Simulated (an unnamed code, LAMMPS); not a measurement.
**How settings change the result for Ga2O3 with crystalline order left by the classical run (65 atoms)**

Aim: see how far forces, energy, pressure and gap of Ga2O3 with crystalline order left by the classical run (65 atoms) move when the settings change, and what each change costs. A setting counts as converged where the r.m.s. difference of forces stays under 1 % of the r.m.s. force.

Program: the unnamed code. Level of theory: Kohn-Sham DFT, PBE, PAW (set soft_2), plane waves. Results are calculated unless marked as measured.

**Experiments to compare with.** The optical band gap of a magnetron-sputtered, nitrogen-annealed Ga2O3 film, amorphous by X-ray diffraction but with some nanocrystallites and oxygen deficiency, was obtained from its UV-visible transmittance (“Ultra‐High Performance Amorphous Ga2O3 Photodetector Arrays for Solar‐Blind Imaging”, 2021, PMC8529488): optical gap 4.98 eV.

Most raw output is cut from this account.

## (1) The starting structure

The cell holds 65 atoms: 26 Ga and 39 O. Cell: a = 8.720 Å, b = 8.720 Å, c = 8.720 Å, α = 90.0°, β = 90.0°, γ = 90.0°. 65 atoms (26 Fe, 39 O) placed at random at 4.44 g/cm³, melted at 5000 K for 10 ps at fixed volume with the Morse and Coulomb pair potential with partial charges (Pedone, Malavasi, Menziani, Cormack and Segre, J. Phys. Chem. B 110, 11780 (2006)). Quenched from 5000 K to 300 K at 100 K/ps and fixed volume, held 10 ps at zero pressure, then minimised at fixed cell. Then Fe was replaced by Ga and the cell scaled by 1.003 (the potential has no terms for the new elements, so the cell is a start for a DFT relaxation).

What the set-up can't give: The quench rate of 100 K/ps is orders of magnitude faster than experiment, which tends to freeze in extra defects. The starting topology of bonds comes from the classical model, and needn't be the one that DFT or experiment would give. Only the Γ point is sampled, in a cell whose shortest periodic width is 9 Å.

## (2) Making the structure

A classical potential supplies the starting structure, since it reaches far longer times than DFT.

This step: classical MD, Morse and Coulomb pair potential with partial charges (Pedone, Malavasi, Menziani, Cormack and Segre, J. Phys. Chem. B 110, 11780 (2006)) (LAMMPS 22 Jul 2025 - Update 4).

in.lmp

```
# melt-quench of Fe26O39
units metal
atom_style charge
boundary p p p
region box block 0 9.1937 0 9.1937 0 9.1937
create_box 2 box
mass 1 55.8450   # Fe
mass 2 15.9990   # O
create_atoms 1 random 26 598947 NULL overlap 1.5 maxtry 2000
create_atoms 2 random 39 598954 NULL overlap 1.5 maxtry 2000
pair_style hybrid/overlay pedone 5.5 coul/long 8.0
pair_coeff * * coul/long
pair_coeff 1 2 pedone 0.418981 1.620376 2.382183 2   # Fe-O
pair_coeff 2 2 pedone 0.042395 1.379316 3.618701 22   # O-O
set type 1 charge 1.8
set type 2 charge -1.2
kspace_style pppm 1.0e-4
neigh_modify delay 0 every 1 check yes
thermo_style custom step time temp pe press density
thermo_modify norm yes
timestep 0.002
thermo 100
min_style cg
minimize 1e-4 1e-4 200 2000
reset_timestep 0
velocity all create 5000 598948 mom yes dist gaussian
fix lim all nve/limit 0.05
fix lan all langevin 5000 5000 0.2 598949 zero yes
thermo 500
run 1000 post no
unfix lim
unfix lan
thermo 833
fix md all nvt temp 5000 5000 0.2
run 5000 post no
unfix md
thermo 2350
fix md all nvt temp 5000 300 0.2
run 23500 post no
unfix md
thermo 1666
fix md all npt temp 300 300 0.2 iso 0 0 2
run 5000 post no
unfix md
thermo 100
min_style cg
minimize 0 1e-3 2000 20000
write_dump all custom glass.dump id type xs ys zs modify sort id
```

Run with:

```sh
> lmp -in in.lmp -log none -nocite
```

## (3) Plane-wave single point

This run is the reference for what follows, at a cutoff of 420 eV.

input.yaml

```yaml
crystal:
  lattice:
    - [8.72035, 0.0, 0.0]
    - [0.0, 8.72035, 0.0]
    - [0.0, 0.0, 8.72035]
  atoms:
    - { symbol: Ga, position: [0.86176, 0.99023, 0.86217] }
    - { symbol: Ga, position: [0.36544, 0.13055, 0.52114] }
    - { symbol: Ga, position: [0.86279, 0.62663, 0.00139] }
    - { symbol: Ga, position: [0.59289, 0.45471, 0.11355] }
    - { symbol: Ga, position: [0.8143, 0.67491, 0.66318] }
    - { symbol: Ga, position: [0.76782, 0.00886, 0.46916] }
    - { symbol: Ga, position: [0.08774, 0.93645, 0.60233] }
    - { symbol: Ga, position: [0.16816, 0.80656, 0.91854] }
[... 53 atom lines left out ...]
    - { symbol: O, position: [0.53526, 0.24453, 0.16955] }
    - { symbol: O, position: [0.66302, 0.3185, 0.63436] }
    - { symbol: O, position: [0.44612, 0.95629, 0.06374] }
    - { symbol: O, position: [0.99778, 0.94792, 0.39875] }
kpoints:
  mp_grid: { grid: [1, 1, 1] }
hamiltonian:
  xc: pbe
scf:
  occupations: { method: gaussian, width: 0.025 }
output:
  forces: true
  stress: true
  populations: true
  dos:
    method: { smearing: { sigma: 0.15 } }
    de: 0.1
    projected: { site_lists: { Ga: [Ga], O: [O] } }
  eigenvalues: true
  write_density: true
  write_potential: true
  volumetric_format: npy
```

Run with:

```sh
> dft run input.yaml --threads 4 --pin off --max-ram 8192MiB --backend cpu --events-out ev --progress --plain --runs-dir out
```

The job ended after 11 s (4 threads of Arm Neoverse V1, shared host; peak memory 0.94 GiB; 42 s of CPU time).

The run gave:

| Quantity | Value |
| --- | --- |
| free energy | -120499.5160 eV |
| free energy per atom | -1853.8387 eV/atom |
| SCF cycles | 9 |
| pressure | 5.927 GPa |
| r.m.s. force component | 0.3549 eV/Å |
| longest force | 1.258 eV/Å |
| Fermi energy | 10.19 eV |
| gap (highest filled to lowest empty level) | 1.074 eV |
| spilling of the projection | 0.003163 |

The r.m.s. force component of 0.35 eV/Å and the pressure of 5.9 GPa set the scale for the differences below.

## (4) Cutoff 500 eV

The basis is enlarged, to see how much basis error the reference still holds. It goes from 420 to 500 eV.

input.yaml, as its differences from that of step 3:

```diff
@@ -22,4 +22,3 @@
   eigenvalues: true
-  write_density: true
-  write_potential: true
-  volumetric_format: npy
+basis:
+  ecutwfc: "500 eV"
```

Elapsed: 13 s, on 4 threads; peak memory 1.1 GiB; 48 s of CPU time.

Forces differ from the reference by 0.92 meV/Å r.m.s., 0.26 % of their size, well within a tolerance of 1 %; the energy by -4.1 meV/atom.

## (5) Functional HSE06

HSE06 mixes in a quarter of exact exchange at short range, which counters self-interaction, at a higher cost.

This step: Kohn-Sham DFT, HSE06, PAW (set soft_2), plane waves (unnamed code).

input.yaml, the sections that differ from step 4:

```yaml
hamiltonian:
  xc: hse06
output:
  forces: true
  stress: true
  populations: true
  dos:
    method: { smearing: { sigma: 0.08 } }
    de: 0.1
    projected: { site_lists: { Ga: [Ga], O: [O] } }
  eigenvalues: true
# crystal, kpoints, scf: as in step 4
# basis: removed
```

Wall time 2.9 min (4 threads); peak memory 2.2 GiB; 11 min of CPU time.

The program notes that the exchange threshold is loose for the stress and the SCF threshold is loose for the stress.

Forces differ from the reference by 110 meV/Å r.m.s., 31 % of their size; the pressure by -8.9 GPa and the gap by +1.7 eV. It took 2.9 min and 20 cycles; the reference's time can't be set against it, since the two runs asked for unlike analyses.

The run gave:

* free energy: -120507.9754 eV
* free energy per atom: -1853.9689 eV/atom
* SCF cycles: 20
* pressure: -2.955 GPa
* r.m.s. force component: 0.4217 eV/Å
* longest force: 1.598 eV/Å
* Fermi energy: 9.832 eV
* gap (highest filled to lowest empty level): 2.804 eV
* spilling of the projection: 0.003465

Length of the force by element and coordination:

```
element  coordination  atoms  mean length of the force (eV/Å)  spread  least   most
     Ga           all     26                            0.687   0.333   0.18   1.60
     Ga             4      3                             1.09   0.359  0.811   1.60
     Ga             5      5                            0.908   0.229  0.552   1.20
     Ga             6     18                            0.559   0.258   0.18   1.06
      O           all     39                            0.663   0.248  0.165   1.18
      O             3     14                            0.725   0.232  0.402   1.14
      O             4     22                            0.626   0.266  0.165   1.18
      O             5      3                            0.641  0.0125  0.624  0.653
```

Löwdin charges by element and coordination (they lack the spilled electrons, 0.030 e an atom on average):

```
element  coordination  atoms  mean charge (e)  spread   least    most
     Ga           all     26             1.12  0.0263    1.08    1.17
     Ga             4      3             1.17  0.0098    1.15    1.17
     Ga             5      5             1.15  0.0159    1.13    1.16
     Ga             6     18             1.11  0.0147    1.08    1.14
      O           all     39           -0.697  0.0229  -0.736  -0.645
      O             3     14           -0.706  0.0149  -0.727  -0.675
      O             4     22           -0.689  0.0245  -0.736  -0.645
      O             5      3           -0.714  0.0136  -0.733  -0.701
```

States in the cell by windows of 1 eV, zero at the Fermi level; the larger projections on atomic orbitals stand beside the total:

```
from (eV)  to (eV)  total   O p  Ga s  Ga p
      -10       -9   15.1   9.6   4.2   0.6
       -9       -8   25.3  16.7   5.0   2.2
       -8       -7   21.9  15.6   1.9   3.3
       -7       -6   23.0  17.5   1.0   3.4
       -6       -5   30.4  24.6   0.5   3.9
       -5       -4   39.2  34.3   0.3   3.2
       -4       -3   51.2  47.8   0.2   1.5
       -3       -2   25.8  24.8   0.1   0.3
       -2       -1    2.0   1.9   0.0   0.0
       -1        1    0.0   0.0   0.0   0.0
        1        2    2.0   0.1   1.2   0.0
        2        3    0.0   0.0   0.0   0.0
        3        4    1.7   0.4   0.9   0.2
        4        5    8.5   2.2   3.9   1.1
```

The curve was stored every 0.10 eV, coarse against its broadening of 0.08 eV, so these counts are rough.

Between -24 and -10 eV lie 338 more states.

The levels nearest the highest filled one (over half full), pooled over k-points and spins:

```
level less the highest filled one (eV)  occupation
                                 -1.24           2
                                 -1.16           2
                                 -1.05           2
                                -0.853           2
                                -0.753           2
                                     0           2
                                  2.80           0
                                  5.37           0
                                  5.83           0
                                  5.99           0
                                  6.17           0
                                  6.25           0
```

## (6) Cutoff 350 eV

The basis is cut, and this run measures the price in accuracy. It goes from 420 to 350 eV.

This step: Kohn-Sham DFT, PBE, PAW (set soft_2), plane waves (unnamed code).

input.yaml, the sections that differ from step 5:

```yaml
hamiltonian:
  xc: pbe
output:
  forces: true
  stress: true
  populations: intrinsic
  dos:
    method: { smearing: { sigma: 0.1 } }
    de: 0.1
    projected: { site_lists: { Ga: [Ga], O: [O] } }
  eigenvalues: true
basis:
  ecutwfc: "350 eV"
# crystal, kpoints, scf: as in step 5
```

Wall time 8 s (4 threads); peak memory 0.8 GiB; 29 s of CPU time.

The program notes that the cutoff lies under the one recommended for these potentials.

Forces differ from the reference by 12 meV/Å r.m.s., 3.5 % of their size, over a tolerance of 1 %; the energy by +59 meV/atom, the pressure by -0.14 GPa and the gap by -0.015 eV.

## (7) Accuracy high

The program's preset is set to high. The cutoff stays at 420 eV, so this doesn't test the plane-wave basis.

input.yaml, the sections that differ from step 6:

```yaml
output:
  forces: true
  stress: true
  populations: true
  dos:
    method: { smearing: { sigma: 0.15 } }
    de: 0.1
    projected: { site_lists: { Ga: [Ga], O: [O] } }
  eigenvalues: true
accuracy: high
# crystal, kpoints, hamiltonian, scf: as in step 6
# basis: removed
```

Run time: 12 s. Hardware: 4 threads; peak memory 1 GiB; 47 s of CPU time.

Forces differ from the reference by 0.009 meV/Å r.m.s., 0.0024 % of their size, well within a tolerance of 1 %.

## (8) Other settings

Changed here: accuracy = "medium", scf.mixing.preconditioner = "resta" and scf.occupations.width = 0.3.

input.yaml, the sections that differ from step 7:

```yaml
scf:
  occupations: { method: gaussian, width: 0.3 }
  mixing: { preconditioner: resta }
output:
  forces: true
  stress: true
  populations: true
  dos:
    method: { smearing: { sigma: 0.1 } }
    de: 0.1
    projected: { site_lists: { Ga: [Ga], O: [O] } }
  eigenvalues: true
accuracy: medium
# crystal, kpoints, hamiltonian: as in step 7
```

Wall time 10 s (4 threads); peak memory 0.92 GiB; 39 s of CPU time.

Forces differ from the reference by 4.1 meV/Å r.m.s., 1.2 % of their size, over a tolerance of 1 %; the pressure by +0.021 GPa and the gap by +0.018 eV.

## (9) All settings compared

Each row is set against the plane-wave reference (Kohn-Sham DFT, PBE, PAW (set soft_2), plane waves; r.m.s. force component 0.355 eV/Å). Energies are set beside the reference only for runs with its functional, potentials and electron count. The program adds a Pulay correction for the finite basis to its stress, so pressure follows the cutoff otherwise than in a code without one. Times are for 4 threads of Arm Neoverse V1, shared host. The reference's time includes grids, which some other runs skip.

```
                                                                                     run  Δ force, r.m.s. (meV/Å)  share of r.m.s. force (%)  Δ energy (meV/atom)  Δ pressure (GPa)  Δ gap (eV)  cycles     time  host memory (GiB)
                                                                               reference                        -                          -                    -                 -           -       9     11 s               0.94
                                                                           cutoff 500 eV                    0.922                      0.260                -4.07           -0.0083      0.0019       9     13 s                1.1
                                                                        functional HSE06                      110                       30.9                    -             -8.88        1.73      20  2.9 min                2.2
                                                                           cutoff 350 eV                     12.5                       3.51                 58.6            -0.144     -0.0145       9      8 s               0.80
                                                                           accuracy high                    0.009                     0.0024                    0           -1.0e-4           0      12     12 s                1.0
accuracy = "medium", scf.mixing.preconditioner = "resta" and scf.occupations.width = 0.3                     4.10                       1.16              -0.0222            0.0206      0.0177       9     10 s               0.92
```

(Part 1 of 2 ends here.)

[Logs are printed without paths, hosts, clocks, repeated set-up lines and the standing remarks that a program may print on its own settings, such as how far it seeks lower states.]

[Hosts, paths, dates, database ids (printed as entryN), source tags and the programs' standing remarks are cut or masked in the printed files.]
